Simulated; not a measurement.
## Ga2O3 (R-3c): Ga_i (6-fold void), q = +1

Wanted: the geometry of Ga_i (6-fold void) at charge +1 in Ga2O3 (R-3c), and the states that it brings. We take a cell of 80 host atoms with 1 Ga put in.

Program: an electronic-structure code. Level of theory: plane-wave PAW DFT, PBEsol; relaxation and single points of a defect supercell at fixed charge in a uniform background. Results are calculated unless marked as measured.

## (1) Starting point

The cell holds 81 atoms: 33 Ga and 48 O. Cell: a = 10.665 Å, b = 10.665 Å, c = 10.665 Å, α = 55.9°, β = 55.9°, γ = 55.9°. It derives from Ga2O3 (space group R-3c). Nearest the centre at fractional (0.011, 0.009, 0.480): Ga81 at 0.00 Å, Ga61 at 1.95 Å, Ga13 at 1.95 Å, O49 at 1.95 Å, O6 at 1.95 Å, O55 at 2.08 Å, O28 at 2.08 Å, O80 at 2.21 Å. The cell carries charge +1.

As a file:

```xyz
81
Lattice="5.0010 2.8873 8.9658 -5.0010 2.8873 8.9658 0.0000 -5.7747 8.9658" Properties=species:S:1:pos:R:3 pbc="T T T"
Ga    0.0000    0.0000   11.5084
Ga    0.0000    0.0000    8.6647
Ga    0.0000    0.0000    1.9403
Ga    0.0000    0.0000    4.7840
O     0.7571    1.5760    5.6036
O     0.9863   -1.4437    5.6036
O    -1.7434   -0.1323    5.6036
O    -0.7571   -1.5760    7.8451
O     1.7434    0.1323    7.8451
O    -0.9863    1.4437    7.8451
Ga    0.0000   -2.8873   15.9913
Ga    0.0000   -2.8873   13.1476
Ga    0.0000   -2.8873    6.4232
Ga    0.0000   -2.8873    9.2670
O     0.7571   -1.3114   10.0866
O     0.9863   -4.3310   10.0866
O    -1.7434   -3.0197   10.0866
O    -0.7571   -4.4633   12.3280
O     1.7434   -2.7550   12.3280
O    -0.9863   -1.4437   12.3280
Ga   -2.5005    1.4437   15.9913
Ga   -2.5005    1.4437   13.1476
Ga   -2.5005    1.4437    6.4232
Ga   -2.5005    1.4437    9.2670
O    -1.7434    3.0197   10.0866
O    -1.5142    0.0000   10.0866
O    -4.2439    1.3114   10.0866
O    -3.2576   -0.1323   12.3280
O    -0.7571    1.5760   12.3280
O    -3.4868    2.8873   12.3280
Ga   -2.5005   -1.4437   20.4742
Ga   -2.5005   -1.4437   17.6305
Ga   -2.5005   -1.4437   10.9061
Ga   -2.5005   -1.4437   13.7499
O    -1.7434    0.1323   14.5695
O    -1.5142   -2.8873   14.5695
O    -4.2439   -1.5760   14.5695
O    -3.2576   -3.0197   16.8109
O    -0.7571   -1.3114   16.8109
O    -3.4868    0.0000   16.8109
Ga    2.5005    1.4437   15.9913
Ga    2.5005    1.4437   13.1476
Ga    2.5005    1.4437    6.4232
Ga    2.5005    1.4437    9.2670
O     3.2576    3.0197   10.0866
O     3.4868    0.0000   10.0866
O     0.7571    1.3114   10.0866
O     1.7434   -0.1323   12.3280
O     4.2439    1.5760   12.3280
O     1.5142    2.8873   12.3280
Ga    2.5005   -1.4437   20.4742
Ga    2.5005   -1.4437   17.6305
Ga    2.5005   -1.4437   10.9061
Ga    2.5005   -1.4437   13.7499
O     3.2576    0.1323   14.5695
O     3.4868   -2.8873   14.5695
O     0.7571   -1.5760   14.5695
O     1.7434   -3.0197   16.8109
O     4.2439   -1.3114   16.8109
O     1.5142    0.0000   16.8109
Ga    0.0000    2.8873   20.4742
Ga    0.0000    2.8873   17.6305
Ga    0.0000    2.8873   10.9061
Ga    0.0000    2.8873   13.7499
O     0.7571    4.4633   14.5695
O     0.9863    1.4437   14.5695
O    -1.7434    2.7550   14.5695
O    -0.7571    1.3114   16.8109
O     1.7434    3.0197   16.8109
O    -0.9863    4.3310   16.8109
Ga    0.0000    0.0000   24.9572
Ga    0.0000    0.0000   22.1134
Ga    0.0000    0.0000   15.3891
Ga    0.0000    0.0000   18.2328
O     0.7571    1.5760   19.0524
O     0.9863   -1.4437   19.0524
O    -1.7434   -0.1323   19.0524
O    -0.7571   -1.5760   21.2938
O     1.7434    0.1323   21.2938
O    -0.9863    1.4437   21.2938
Ga    0.0132   -2.7118    4.4829
```

Known beforehand: the electronic dielectric constant, (4.48, 4.48, 4.34), and the static one, (13.08, 13.08, 18.82), from a response run on this crystal (DFPT, PBEsol) at that run's own cell.

The cell's shortest repeat is 10.0 Å.

## (2) Relaxation, PBEsol

Each atom starts 0.05 Å or so off its site in a random direction. Forces are taken at one point at (¼, ¼, ¼). The cell holds 1 electron fewer than the neutral one, with a uniform background that keeps it neutral on the whole.

The input, qp1.relax/input.yaml:

```yaml
crystal:
  lattice:
    - [2.50051634, 1.4436738, 4.48291352]
    - [-2.50051634, 1.4436738, 4.48291352]
    - [0.0, -2.88734754, 4.48291354]
  atoms:
    - { symbol: Ga, position: [0.85572467, 0.85572467, 0.85572467] }
    - { symbol: Ga, position: [0.64427533, 0.64427533, 0.64427533] }
    - { symbol: Ga, position: [0.14427533, 0.14427533, 0.14427533] }
    - { symbol: Ga, position: [0.35572467, 0.35572467, 0.35572467] }
    - { symbol: O, position: [0.75, 0.4472156, 0.0527844] }
    - { symbol: O, position: [0.4472156, 0.0527844, 0.75] }
    - { symbol: O, position: [0.0527844, 0.75, 0.4472156] }
    - { symbol: O, position: [0.25, 0.5527844, 0.9472156] }
    - { symbol: O, position: [0.9472156, 0.25, 0.5527844] }
    - { symbol: O, position: [0.5527844, 0.9472156, 0.25] }
  supercell: [2, 2, 2]
  defects:
    - { interstitial: { symbol: Ga, position: [0.011448, 0.008816, 0.479736] } }
total_charge: 1
basis:
  ecutwfc: 420
  xc_grid: 2
hamiltonian:
  xc: pbesol
  pseudopotentials: { kind: paw, paw: { folder: soft_1 }, xc_functional: pbe }
kpoints:
  mp_grid: { grid: [1, 1, 1], shift: [0.25, 0.25, 0.25] }
scf:
  occupations: { method: fixed }
  max_iter: 80
output:
  forces: true
  charged_corrections:
    epsilon: [4.48, 4.48, 4.34]
    static_epsilon: [13.08, 13.08, 18.82]
relax:
  f_tol: 0.02
  max_steps: 80
  random_displacement: { amplitude: 0.05, seed: 8527 }
checkpoint:
  write: "../qp1.relax.run"
  compress: false
  write_wavefunctions: true
  write_every: 100000
```

Command:

```bash
$ dft run input.yaml --threads 4 --pin off --max-ram 15073MiB --backend cpu --events-out ev --progress --plain --runs-dir out
```

Numbers of over 12 decimals in the logs are rounded to 6 here.

The program printed:

```text
[... repeated set-up lines and file paths are left out, and long positions are rounded to six places ...]
Engine: dft, aarch64-unknown-linux-gnu
Pseudopotentials: kind: paw
Pseudopotential: Ga, paw, valence charge 13, recommended cutoff 420 eV (normal), soft_1/Ga.paw
Pseudopotential: O, paw, valence charge 6, recommended cutoff 420 eV (normal), soft_1/O.paw
Functional definition: PBEsol
  exchange = pbesol_x
  correlation = pbesol_c
Crystal: 81 atoms, lattice volume = 776.784 Å³
Basis set: ecut = 420 eV, 15215 PW (Γ), exchange–correlation on 144×144×144 points (8 copies of the dense FFT grid, shifted against one another)
Bands: 439, of which v1, the nominal top of the filled ones, is band 358 counted from 1 (357 counted from 0)
Symmetry: 1 space group operations
k-points: 1
Non-local potential: Ga, projectors of the file, l = 0: 2, l = 1: 2, l = 2: 3, l = 3: 1
Non-local potential: O, projectors of the file, l = 0: 2, l = 1: 2, l = 2: 1
PAW form: soft (Blöchl's): semilocal exchange-correlation on the pseudo side does not see the compensation charge
PAW frozen core: Ga, regenerated for the run's functional, and the local potential with it (the file was generated under x = pbe(κ = 0.804, μ = 0.219515), c = pbe(β = 0.066725))
PAW frozen core: O, regenerated for the run's functional, and the local potential with it (the file was generated under x = pbe(κ = 0.804, μ = 0.219515), c = pbe(β = 0.066725))
PAW one-centre angular grid: Ga, 590 points (default); XC on 64 Gauss nodes
PAW one-centre angular grid: O, 110 points (default); XC on 64 Gauss nodes
Initial density: superposition of atomic densities (chi_scale 0.1, normalization cell, long waves kept (reshape's long-wave potential 0.41 eV rms))
Initial wavefunctions: pseudopotential atomic-orbital guess
Functional: x = pbesol(κ = 0.804, μ = 0.123457), c = pbesol(β = 0.046)
SCF iter   1: F=—  HF=-150497.354472 eV  |F-HF|=—  |Δ(HF+E_count)|=         —  Δρ=1.24e-1  dr2=5.59e1  ethr=3.10e-3  ⟨swp⟩=5.0  Hψ=1202  notcnv=0  defer=78
preconditioner: auto → Resta (q_TF=auto, 2.691 Å⁻¹)  ε∞=4.5  [insulator: Δε(μ)=1.377 eV  Ē_g=19.096 eV  n_scr=276 (ndim 8)  ℏωp=35.7 eV  f_vac=0.000  ε∞_Penn≈4.5]
SCF iter   2: F=—  HF=-150482.653152 eV  |F-HF|=—  |Δ(HF+E_count)|=    1.47e1  Δρ=5.60e-2  dr2=1.17e1  ethr=3.10e-3  ⟨swp⟩=3.0  Hψ=820  notcnv=0  defer=77
SCF iter   3: F=—  HF=-150477.928321 eV  |F-HF|=—  |Δ(HF+E_count)|=    4.72e0  Δρ=1.69e-2  dr2=1.55e0  ethr=1.64e-3  ⟨swp⟩=2.0  Hψ=817  notcnv=0  defer=79
SCF iter   4: F=—  HF=-150477.117784 eV  |F-HF|=—  |Δ(HF+E_count)|=   8.11e-1  Δρ=4.74e-3  dr2=1.80e-1  ethr=2.17e-4  ⟨swp⟩=3.0  Hψ=725  notcnv=0  defer=79
SCF iter   5: F=—  HF=-150477.213721 eV  |F-HF|=—  |Δ(HF+E_count)|=   9.59e-2  Δρ=3.31e-3  dr2=6.92e-2  ethr=2.51e-5  ⟨swp⟩=3.0  Hψ=724  notcnv=0  defer=79
SCF iter   6: F=—  HF=-150477.222173 eV  |F-HF|=—  |Δ(HF+E_count)|=   8.45e-3  Δρ=1.30e-3  dr2=1.23e-2  ethr=9.67e-6  ⟨swp⟩=3.0  Hψ=839  notcnv=0  defer=79
SCF iter   7: F=—  HF=-150477.220628 eV  |F-HF|=—  |Δ(HF+E_count)|=   1.54e-3  Δρ=5.61e-4  dr2=2.65e-3  ethr=1.72e-6  ⟨swp⟩=3.0  Hψ=724  notcnv=0  defer=79
SCF iter   8: F=—  HF=-150477.219913 eV  |F-HF|=—  |Δ(HF+E_count)|=   7.15e-4  Δρ=1.36e-4  dr2=1.71e-4  ethr=3.69e-7  ⟨swp⟩=2.0  Hψ=723  notcnv=0  defer=79
SCF iter   9: F=—  HF=-150477.220068 eV  |F-HF|=—  |Δ(HF+E_count)|=   1.55e-4  Δρ=1.01e-4  dr2=6.82e-5  ethr=2.39e-8  ⟨swp⟩=2.0  Hψ=721  notcnv=0  defer=79
SCF iter  10: F=-150477.220056 eV  HF=-150477.220055 eV  |F-HF|=5.60e-7  |Δ(HF+E_count)|=   1.30e-5  Δρ=2.50e-5  dr2=4.53e-6  ethr=1.40e-9  ⟨swp⟩=3.0  Hψ=1538  notcnv=0
SCF 1 converged in 10 iterations: F = -150477.220056 eV  dr2 = 4.53e-6
  greatest PAW one-centre occupation: 0.998 electrons in one spin orbital (limit 2), on the Ga atom at site 80 (counted from 0), in its partial waves of l = 2
relax step   1: F+E_penalty+E_count = -150477.22005551 eV  Δ(F+E_penalty+E_count) = +0.000e0 eV  max|allowed force component| = 1.441e1 eV/Å  Δτ_max = 0.0000 Å  (10 SCF iters, dr2 threshold 1.00e-5 eV, accepted)
[... the SCF cycles and remarks between the steps are left out from here to the last step ...]
relax step   2: F+E_penalty+E_count = -150482.13887890 eV  Δ(F+E_penalty+E_count) = -4.919e0 eV  max|allowed force component| = 6.205e0 eV/Å  Δτ_max = 0.1949 Å  (7 SCF iters, dr2 threshold 1.00e-4 eV, accepted)
relax step   3: F+E_penalty+E_count = -150484.81938532 eV  Δ(F+E_penalty+E_count) = -2.681e0 eV  max|allowed force component| = 2.170e0 eV/Å  Δτ_max = 0.2000 Å  (6 SCF iters, dr2 threshold 1.00e-4 eV, accepted)
relax step   4: F+E_penalty+E_count = -150485.25848397 eV  Δ(F+E_penalty+E_count) = -4.391e-1 eV  max|allowed force component| = 2.036e-1 eV/Å  Δτ_max = 0.1299 Å  (6 SCF iters, dr2 threshold 1.00e-4 eV, accepted)
relax step   5: F+E_penalty+E_count = -150485.27320329 eV  Δ(F+E_penalty+E_count) = -1.472e-2 eV  max|allowed force component| = 1.838e-2 eV/Å  Δτ_max = 0.0177 Å  (6 SCF iters, dr2 threshold 2.59e-6 eV, accepted)
iter 1 solved again at ethr=5.64e-11 eV; its pass at ethr=3.10e-3 eV (dr2=4.04e-7 eV) is discarded
SCF iter   1: F=—  HF=-150485.273173 eV  |F-HF|=—  |Δ(HF+E_count)|=         —  Δρ=6.83e-6  dr2=4.03e-7  ethr=5.64e-11  ⟨swp⟩=1.0  Hψ=1106  notcnv=0  defer=75
SCF iter   2: F=—  HF=-150485.273203 eV  |F-HF|=—  |Δ(HF+E_count)|=   3.00e-5  Δρ=4.55e-6  dr2=1.70e-7  ethr=5.63e-11  ⟨swp⟩=2.0  Hψ=674  notcnv=0  defer=75
SCF iter   3: F=-150485.273203 eV  HF=-150485.273203 eV  |F-HF|=5.04e-8  |Δ(HF+E_count)|=   8.06e-8  Δρ=3.06e-6  dr2=6.05e-8  ethr=1.40e-11  ⟨swp⟩=4.0  Hψ=1246  notcnv=0
SCF 6 converged in 3 iterations: F = -150485.273203 eV  dr2 = 6.05e-8
relax step   6: F+E_penalty+E_count = -150485.27320338 eV  Δ(F+E_penalty+E_count) = -8.495e-8 eV  max|allowed force component| = 1.834e-2 eV/Å  Δτ_max = 0.0000 Å  (3 SCF iters, accepted)
NSCF: frozen V_eff on 1 k-points
the band table was solved once a step of the walk had ended and its energy, with any forces and stress, was formed, with the checks that follow a solve (1637 applications of the Hamiltonian). They found nothing against the state; [...]
SCF converged after 3 iterations
Free energy (F): -150485.273203 eV
Harris-Foulkes:  -150485.273203 eV  (|F-HF|=5.04e-8)
Internal energy: -150485.273203 eV  (E = F + TS)
E sigma→0 (E₀):  -150485.273203 eV
Fermi energy:    12.264582 eV
--- Per-component energies (eV) ---
  E_band       = 122.715356
  E_kinetic    = 11835.709029
  E_local      = -51916.404761  (includes V_loc(G=0)·N_el)
  E_nonlocal   = -317.881095
  E_hartree    = 31374.372964
  E_xc         = -5439.559277
  E_vxc        = -6181.985325  (∫ρ·V_xc dr)
  E_paw        = -72262.128499  (= ΣΔE_a)
  E_vpaw       = -16045.495741  (= ΣTr[D̂ρ^β])
  E_aug_tail   = 0.030816  (compensation charges beyond the density's cutoff)
  E_ewald      = -63789.584512
  E_core_change = 30.172131  (= ΣΔE_core)
  E_smearing   = -0.000000  (= −TS)
  E_closure    = -0.000000  (closes the sum)
  E_deformation_potential = 18.925702  (in the stress; not in F)
  Σ components = -150485.273203   (vs F -150485.273203, Δ=0.00e0)
--- Forces (eV/Å), atoms counted from 1 ---
  atom   1  Ga     0.00117470     0.00118512     0.00080238
  atom   2  Ga     0.00011731     0.00695990    -0.00130614
  [... 1 atom left out ...]
  atom   4  Ga    -0.00378299    -0.00281436    -0.00493658
  [... 1 atom left out ...]
  atom   6  O      0.01191856     0.00883569     0.00773100
  [... 6 atoms left out ...]
  atom  13  Ga     0.00163418    -0.00214088     0.01653446
  [... 14 atoms left out ...]
  atom  28  O      0.01692362    -0.00730283    -0.00598594
  [... 8 atoms left out ...]
  atom  37  O     -0.00039177    -0.01549692     0.00562384
  [... 11 atoms left out ...]
  atom  49  O     -0.00118919     0.01834109    -0.00928345
  [... 5 atoms left out ...]
  atom  55  O     -0.01485147     0.00643491     0.00709385
  [... 5 atoms left out ...]
  atom  61  Ga    -0.00157930    -0.00106899    -0.01693538
  [... 18 atoms left out ...]
  atom  80  O     -0.01355790    -0.00789594    -0.00632865
  atom  81  Ga     0.00018336     0.00384675     0.00380312
  max |Σ_I F_I| component: 2.10e-5 eV/Å
--- Charged-cell corrections in eV (Makov–Payne, q = +1.000 e, ε = [13.080, 13.080, 18.820]) ---
  F (periodic)     = -150485.273203  (uncorrected; the corrections below are reported, never added to it)
  E_corr1          = +0.153049  (monopole, q²α_M/2ε̄L, of the cell on which ε is isotropic)
  F Makov-Payne    = -150485.120154  (F + E_corr1; no measured alignment; for a localised charge, not one spread in a band: unchecked)
  no potential alignment in this run, which stands beside a crystal: run the host's input off dft write-host-input, and read the two finished runs by dft place-levels (neither reads a slab, a wire or a sheet, whose cell leaves a vacuum)
--- Band table (eV) ---
  k-point 0: bands = ["-9.7563", "-9.2842", "-9.0507", "-8.8628", [... 431 left out ...] "20.9517", "21.0142", "21.0147", "21.1532"]
--- Relaxed structure (6 steps of the walk, 6 accepted, 0 SCFs on fresh bases) ---
  F+E_penalty+E_count = -150485.27320338 eV   max|allowed force component| = 1.834e-2 eV/Å
  atoms:
    - { symbol: Ga, position: [0.429813, 0.428689, 0.427683] }
    - { symbol: Ga, position: [0.324833, 0.324618, 0.320330] }
    [... 1 atom left out ...]
    - { symbol: Ga, position: [0.184278, 0.183879, 0.170160] }
    [... 1 atom left out ...]
    - { symbol: O, position: [0.206051, 0.037935, 0.382812] }
    [... 6 atoms left out ...]
    - { symbol: Ga, position: [0.090354, 0.090757, 0.589914] }
    [... 14 atoms left out ...]
    - { symbol: O, position: [0.117139, 0.794613, 0.462225] }
    [... 8 atoms left out ...]
    - { symbol: O, position: [0.037714, 0.883444, 0.705679] }
    [... 11 atoms left out ...]
    - { symbol: O, position: [0.962715, 0.117442, 0.293959] }
    [... 5 atoms left out ...]
    - { symbol: O, position: [0.883206, 0.206322, 0.537305] }
    [... 5 atoms left out ...]
    - { symbol: Ga, position: [0.910116, 0.910332, 0.409414] }
    [... 18 atoms left out ...]
    - { symbol: O, position: [0.794291, 0.962930, 0.616798] }
    - { symbol: Ga, position: [0.000129, 0.000393, 0.499908] }
```

The job ended after 2.2 min (4 threads of Arm Neoverse V1, shared host; peak memory 2.2 GiB).

Step by step:

| step | energy less that of the first step (eV) | largest force component (eV/Å) |
| --- | --- | --- |
| 1 | 0.0000 | 14.4141 |
| 2 | -4.9188 | 6.2050 |
| 3 | -7.5993 | 2.1705 |
| 4 | -8.0384 | 0.2036 |
| 5 | -8.0531 | 0.0184 |
| 6 | -8.0531 | 0.0183 |

The atoms that moved most (Å, from the sites as typed, ahead of the random displacement, the mean shift of all atoms taken out):

| atom | dx | dy | dz | length |
| --- | --- | --- | --- | --- |
| Ga61 | 0.001 | 0.004 | -0.486 | 0.486 |
| Ga13 | 0.000 | 0.003 | 0.486 | 0.486 |
| Ga14 | 0.000 | 0.003 | 0.264 | 0.264 |
| Ga62 | 0.000 | 0.002 | -0.264 | 0.264 |
| Ga81 | -0.013 | -0.175 | 0.000 | 0.175 |
| O37 | 0.016 | 0.159 | 0.012 | 0.161 |
| O28 | -0.129 | 0.095 | -0.013 | 0.160 |
| O80 | 0.145 | 0.067 | -0.013 | 0.160 |

The largest force component ends at 0.0183 eV/Å, within the tolerance of 0.02 eV/Å. The energy fell by 8.05 eV, counted from the randomly displaced start.

Neighbours of Ga81 at the end:

| atom | distance (Å) |
| --- | --- |
| O37 | 1.973 |
| O80 | 1.973 |
| O28 | 1.973 |
| O55 | 1.973 |
| O49 | 1.973 |
| O6 | 1.974 |
| Ga61 | 2.426 |
| Ga13 | 2.426 |

[end of part 1 of 2]

[Logs are printed without paths, hosts, clocks, repeated set-up lines and the standing remarks that a program may print on its own settings, such as how far it seeks lower states.]

[Hosts, paths, dates, database ids (printed as entryN), source tags and the programs' standing remarks are cut or masked in the printed files.]

[A defect's name tells the site on which it was built; relaxed atoms can leave that site.]

[For some hosts the program warned that the k-mesh of the response run may be too coarse for force constants and the static dielectric constant; such warnings are not shown here.]
